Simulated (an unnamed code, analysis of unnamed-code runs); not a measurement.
# In_Si (0) in a 54-atom cell of SiC (F-43m), part 2 of 2

Aim: the structure, spin and electronic states of In_Si in SiC (F-43m) with charge 0. The model is a cell of 54 host atoms with 1 Si taken out and 1 In put in.

unnamed code; plane-wave PAW DFT, PBE; relaxation and single points of a defect supercell.

So far: Starting point; Geometry, PBE.

**3. Single point on the relaxed structure**

Level of this step: plane-wave PAW DFT, PBE; single point of a neutral defect supercell on the structure relaxed with PBE; PAW set soft_1 (unnamed code).

The relaxed structure is kept and the sampling changed to a 2×2×2 shifted mesh. This run also reports how far each state near the gap is spread, and the spin density at the nuclei.

The sampling is now a 2×2×2 shifted mesh.

q0_M1.point/input.yaml reads:

```yaml
crystal:
  checkpoint: "../q0_M1.relax_smeared.run"
  host: checkpoint
basis:
  ecutwfc: 420
  xc_grid: 2
hamiltonian:
  xc: pbe
  pseudopotentials: { kind: paw, paw: { folder: soft_1 } }
kpoints:
  mp_grid: { grid: [2, 2, 2], shift: [0.5, 0.5, 0.5] }
magnetization:
  spin_polarized: true
  initial_magnetization: 1
  spin_locking: { lock_magnetization: hard }
scf:
  occupations: { method: fermi_dirac, width: 0.01 }
  max_iter: 60
output:
  forces: true
  eigenvalues: true
  charged_corrections:
    epsilon: 7.06
    static_epsilon: 10.43
    defect_position: [0.333333, 0.666667, 0.666667]
  eigenstates: { localisation: true }
  populations: true
  efg: {}
checkpoint:
  read: "../q0_M1.relax_smeared.run"
  write: "../q0_M1.point.run"
  compress: false
  write_wavefunctions: false
  write_every: 100000
```

The run is started by

```
$ dft run input.yaml --threads 4 --pin off --max-ram 7536MiB --backend cpu --events-out ev --progress --plain --runs-dir out
```

Numbers of over 12 decimals in the logs are rounded to 6 here.

What it wrote:

```text
[...]
Warning: the atoms were moved onto the symmetric positions of the space group found under crystal.symmetry.tolerance 1.0e-5 (fractional; [...]
Warning: checkpoint.read: the run can stay near the saved state's solution: 48 site(s) moved relative to the saved geometry (max |Δs| = 7.743e-6 fractional); [...]
crystal.checkpoint: the structure is that of <dir>, a `relax` run, at its step 10: its result, under pbe at a charge of 0 e; 54 atoms read, 0 with a starting moment; crystal.structure_sha256 for this input is
In: output.efg is read without spin–orbit coupling, which moves field gradients at and beside such atoms by some per cent and up to a factor of two; PAW files take it under magnetization.noncollinear and magnetization.spin_orbit
[...]
Crystal: 54 atoms, lattice volume = 566.950 Å³
Basis set: ecut = 420 eV, 11017 PW (Γ), exchange–correlation on 128×128×128 points (8 copies of the dense FFT grid, shifted against one another)
Bands: 167, of which v1, the nominal top of the filled ones, is band 113 counted from 1 (112 counted from 0)
Symmetry: 2 space group operations
[...]
k-points: 3 of 8 (time reversal used)
[...]
Starting moments: Σ|m| = 1 μB on 54 of 54 sites; this step starts from the density that it was given
[...]
iter 1 solved again at ethr=4.59e-4 eV; its pass at ethr=3.10e-3 eV (dr2=1.03e0 eV) is discarded
[...]
SCF iter   9: F=-28910.807823 eV  HF=-28910.807823 eV  |F-HF|=2.10e-9  |Δ(HF+E_count)|=   1.34e-8  Δρ=4.25e-7 (↑3.62e-7 ↓4.25e-7)  dr2=3.96e-9  dr2_m=9.79e-11  M=1.000 μB ∫|m|=1.067 μB  ethr=1.40e-11  ⟨swp⟩=3.5  Hψ=2327  notcnv=0
SCF 1 converged in 9 iterations: F = -28910.807823 eV  dr2 = 3.96e-9
[...]
SCF converged after 9 iterations
[...]
Magnetization: 1.0000 μB (113.0000 up, 112.0000 down)
Absolute magnetization: 1.0696 μB (∫|ρ↑−ρ↓|, with the PAW one-centre terms)
[...]
Per-site moments (μB) at R_I (Å): [(7.700099154871308e-5, 0.781586), (0.00348221, 0.781469), (-1.7602196452339803e-5, 0.781591), [... 51 left out ...]
Free energy (F): -28910.807823 eV
[...]
Internal energy: -28910.807779 eV  (E = F + TS)
E sigma→0 (E₀):  -28910.807801 eV
Entropy (-TS):   -0.000045 eV (-0.001 meV/atom)
Fermi energy:    9.732213 (↑ 10.590616, ↓ 9.732213) eV
[...]
--- Forces (eV/Å), atoms counted from 1 ---
  atom   1  Si    -0.01084971    -0.02622905     0.02934637
  atom   2  C      0.01369051     0.01659417    -0.03794968
  [... 2 atoms left out ...]
  atom   5  Si     0.02900513     0.03960566     0.13292782
  [... 11 atoms left out ...]
  atom  17  Si    -0.26252207     0.03255246    -0.10523210
  atom  18  C      0.01586307    -0.16327974     0.13875914
  [... 2 atoms left out ...]
  atom  21  Si     0.13292782     0.03960566     0.02900513
  [... 8 atoms left out ...]
  atom  30  C      0.34950480    -0.50995326     0.34950480
  [... 2 atoms left out ...]
  atom  33  Si    -0.10523210     0.03255246    -0.26252207
  atom  34  C      0.13875914    -0.16327974     0.01586307
  atom  35  In    -0.15299081     0.55088547    -0.15299081
  atom  36  C     -0.11282182    -0.40169754    -0.11282182
  [... 14 atoms left out ...]
  atom  51  Si    -0.04428956     0.43017933    -0.03979377
  [... 3 atoms left out ...]
  max |Σ_I F_I| component: 2.18e-5 eV/Å
--- PAW observables at the nuclei: V_zz in 10²¹ V/m², potentials from the cell's mean, atoms counted from 1 ---
  [... 8 lines on atoms farther from the defect left out ...]
  atom   5  Si V_zz =    -0.962489   η = 0.2436   by run symmetry: allowed
            electrostatic potential = -1362.226581 V   contact ρ = 12872.791527 e/Å³   contact ρ_s (e/Å³): all electrons -0.069230, valence -0.066643
  [... 22 lines on atoms farther from the defect left out ...]
  atom  17  Si V_zz =    +1.228297   η = 0.4679   by run symmetry: allowed
[...]
atom  18  C  V_zz =    +0.908839   η = 0.3233   by run symmetry: allowed
[...]
atom  21  Si V_zz =    -0.962489   η = 0.2436   by run symmetry: allowed
[...]
atom  30  C  V_zz =    +1.896339   η = 0.1685   by run symmetry: allowed
[...]
atom  33  Si V_zz =    +1.228297   η = 0.4679   by run symmetry: allowed
[...]
atom  34  C  V_zz =    +0.908839   η = 0.3233   by run symmetry: allowed
[...]
atom  35  In V_zz =   +11.664205   η = 0.6139   by run symmetry: allowed
[...]
atom  36  C  V_zz =    +0.227468   η = 0.3782   by run symmetry: allowed
[...]
atom  51  Si V_zz =    +1.149063   η = 0.6997   by run symmetry: allowed
[...]
--- Band table (eV; the first three rows and the last of 6) ---
[...]
[... further k-points left out ...]
--- Löwdin populations: 54 sites ---
  site symbol       q [e]    m [muB]
     0     Si      3.0077    -0.0004
     1      C      4.9162     0.0057
  [... 2 atoms left out ...]
     4     Si      2.9933    -0.0020
  [... 11 atoms left out ...]
    16     Si      2.9869    -0.0048
    17      C      4.9251     0.1309
  [... 2 atoms left out ...]
    20     Si      2.9933    -0.0020
  [... 8 atoms left out ...]
    29      C      4.8681     0.2572
  [... 2 atoms left out ...]
    32     Si      2.9869    -0.0048
    33      C      4.9251     0.1309
    34     In     12.2823     0.0579
    35      C      4.9551     0.0327
  [... 14 atoms left out ...]
    50     Si      2.9856    -0.0036
  [... 3 atoms left out ...]
  spilling = 0.009091 (of n_electrons = 225.000000)
```

Run time: 53 s. Hardware: 4 threads of Arm Neoverse V1, shared host; peak memory 2.2 GiB; 3.3 min of CPU time.

Under PBE at a 2×2×2 shifted mesh the largest force component on this structure is 0.55 eV/Å, so it isn't at rest in these settings.

From eigenstates.tsv, first k-point; energies on the run's zero. The participation number counts the atoms that a state is spread over, of 54; bands count from 0.

| spin | band | energy (eV) | occupation | participation | largest share on | share |
| --- | --- | --- | --- | --- | --- | --- |
| down | 105 | 8.717 | 1.00 | 36.4 | C26 | 0.04 |
| down | 106 | 8.836 | 1.00 | 34.8 | C12 | 0.05 |
| down | 107 | 8.867 | 1.00 | 34.3 | C16 | 0.06 |
| down | 108 | 9.216 | 1.00 | 31.6 | C10 | 0.06 |
| down | 109 | 9.247 | 1.00 | 32.1 | C10 | 0.06 |
| down | 110 | 9.354 | 1.00 | 9.3 | C36 | 0.27 |
| down | 111 | 9.806 | 0.00 | 11.6 | C18 | 0.18 |
| down | 112 | 9.989 | 0.00 | 9.3 | C30 | 0.27 |
| down | 113 | 12.032 | 0.00 | 49.2 | Si37 | 0.03 |
| down | 114 | 12.060 | 0.00 | 48.5 | Si9 | 0.03 |
| down | 115 | 12.062 | 0.00 | 49.2 | Si9 | 0.03 |
| up | 107 | 8.834 | 1.00 | 33.5 | C16 | 0.07 |
| up | 108 | 9.174 | 1.00 | 30.3 | C10 | 0.06 |
| up | 109 | 9.188 | 1.00 | 30.0 | C30 | 0.07 |
| up | 110 | 9.298 | 1.00 | 9.2 | C36 | 0.27 |
| up | 111 | 9.661 | 1.00 | 14.2 | C18 | 0.15 |
| up | 112 | 9.716 | 1.00 | 13.0 | C30 | 0.21 |
| up | 113 | 12.026 | 0.00 | 49.2 | Si37 | 0.03 |
| up | 114 | 12.055 | 0.00 | 48.5 | Si9 | 0.03 |
| up | 115 | 12.056 | 0.00 | 49.3 | Si9 | 0.03 |
| up | 116 | 12.768 | 0.00 | 47.7 | Si29 | 0.04 |
| up | 117 | 12.777 | 0.00 | 48.2 | Si15 | 0.03 |

Valence electrons by atom (Löwdin), nearest atoms first, with the excess over far atoms of the same element, which can also hold differences between inequivalent host sites (the log counts sites from 0):

| atom | distance from the centre (Å) | electrons | excess |
| --- | --- | --- | --- |
| In35 | 0.02 | 12.282 | - |
| C34 | 2.12 | 4.925 | 0.010 |
| C18 | 2.12 | 4.925 | 0.010 |
| C36 | 2.13 | 4.955 | 0.040 |
| C30 | 2.18 | 4.868 | -0.047 |
| Si21 | 3.12 | 2.993 | -0.010 |
| Si33 | 3.12 | 2.987 | -0.017 |
| Si51 | 3.12 | 2.986 | -0.018 |

The largest moments in the atoms' spheres: C30 0.15, C34 0.08, C18 0.08, C42 0.06, C20 0.06, C24 0.03 μB.

Isotropic hyperfine couplings from the contact spin densities (Fermi contact term with core polarisation, no dipolar part), the largest:

| atom | isotope | distance from the centre (Å) | contact spin density (e/Å³) | A (MHz) |
| --- | --- | --- | --- | --- |
| In35 | 115In | 0.02 | -1.15 | -168.3 |
| C30 | 13C | 2.18 | 0.133 | 22.2 |
| Si25 | 29Si | 3.13 | -0.111 | 14.7 |
| Si47 | 29Si | 3.12 | -0.111 | 14.7 |
| Si29 | 29Si | 3.12 | -0.0899 | 11.8 |
| Si5 | 29Si | 3.12 | -0.0692 | 9.1 |
| Si21 | 29Si | 3.12 | -0.0692 | 9.1 |
| C18 | 13C | 2.12 | 0.0463 | 7.7 |
| C34 | 13C | 2.12 | 0.0463 | 7.7 |
| Si13 | 29Si | 3.13 | -0.0568 | 7.5 |

From the caveats of place-levels on the PBE run of this state at a 2×2×2 shifted mesh, each cut to its opening words:

- charge 0 (1 μB): its alignment with the host at atomic sites is doubtful: the mean over the far sites moves by +0.1167 eV from their farther parts to their nearer, more than [...]

**4. Outcome**

| Quantity | Value |
| --- | --- |
| charge | 0 |
| total moment | 1.00 μB, locked in the input |
| energy gained in the first finished relaxation of this state as set up | 4.64 eV, from the randomly displaced start |
| largest displacement from the ideal sites | 0.29 Å |
| neighbours of In35 | C 2.12, C 2.12, C 2.12, C 2.20, Si 3.10, Si 3.10, Si 3.10, Si 3.12, Si 3.12, Si 3.12, Si 3.12, Si 3.12, Si 3.12, Si 3.14 Å |
| move of In35 off its site | 0.01 Å |
| states at the filling edge | highest filled above lowest empty |
| largest moment in an atom's sphere | 0.15 μB on C30 |

In words: At charge 0 the cell relaxes by 4.64 eV from its start (a figure that depends in part on that start) in its first finished relaxation; after the last one (PBE) atoms stand up to 0.29 Å from the ideal sites. place-levels (PBE) holds charge 0 at 1 μB, and puts (+1/0) at 0.00 eV (with band filling) above the valence top, with a gap of 1.37 eV. The energy fell by 4.637 eV from the randomly displaced start; against the sites as typed, C30 ends farthest off, by 0.29 Å, once the mean shift is taken out. Under PBE at a 2×2×2 shifted mesh, the highest filled level lies above the lowest empty one, over k-points or spin channels, under a smearing of 0.01 eV. Keep in mind: PBE makes the gap too small and tends to spread out bound carriers; spin–orbit coupling, which can matter with heavy atoms, is left out; force components of up to 0.55 eV/Å remain in a run at the final settings.

[Logs are printed without paths, hosts, clocks, repeated set-up lines and the standing remarks that a program may print on its own settings, such as how far it seeks lower states.]

[Hosts, paths, dates, database ids (printed as entryN), source tags and the programs' standing remarks are cut or masked in the printed files.]

[A defect's name tells the site on which it was built; relaxed atoms can leave that site.]

[For some hosts the program warned that the k-mesh of the response run may be too coarse for force constants and the static dielectric constant; such warnings are not shown here.]
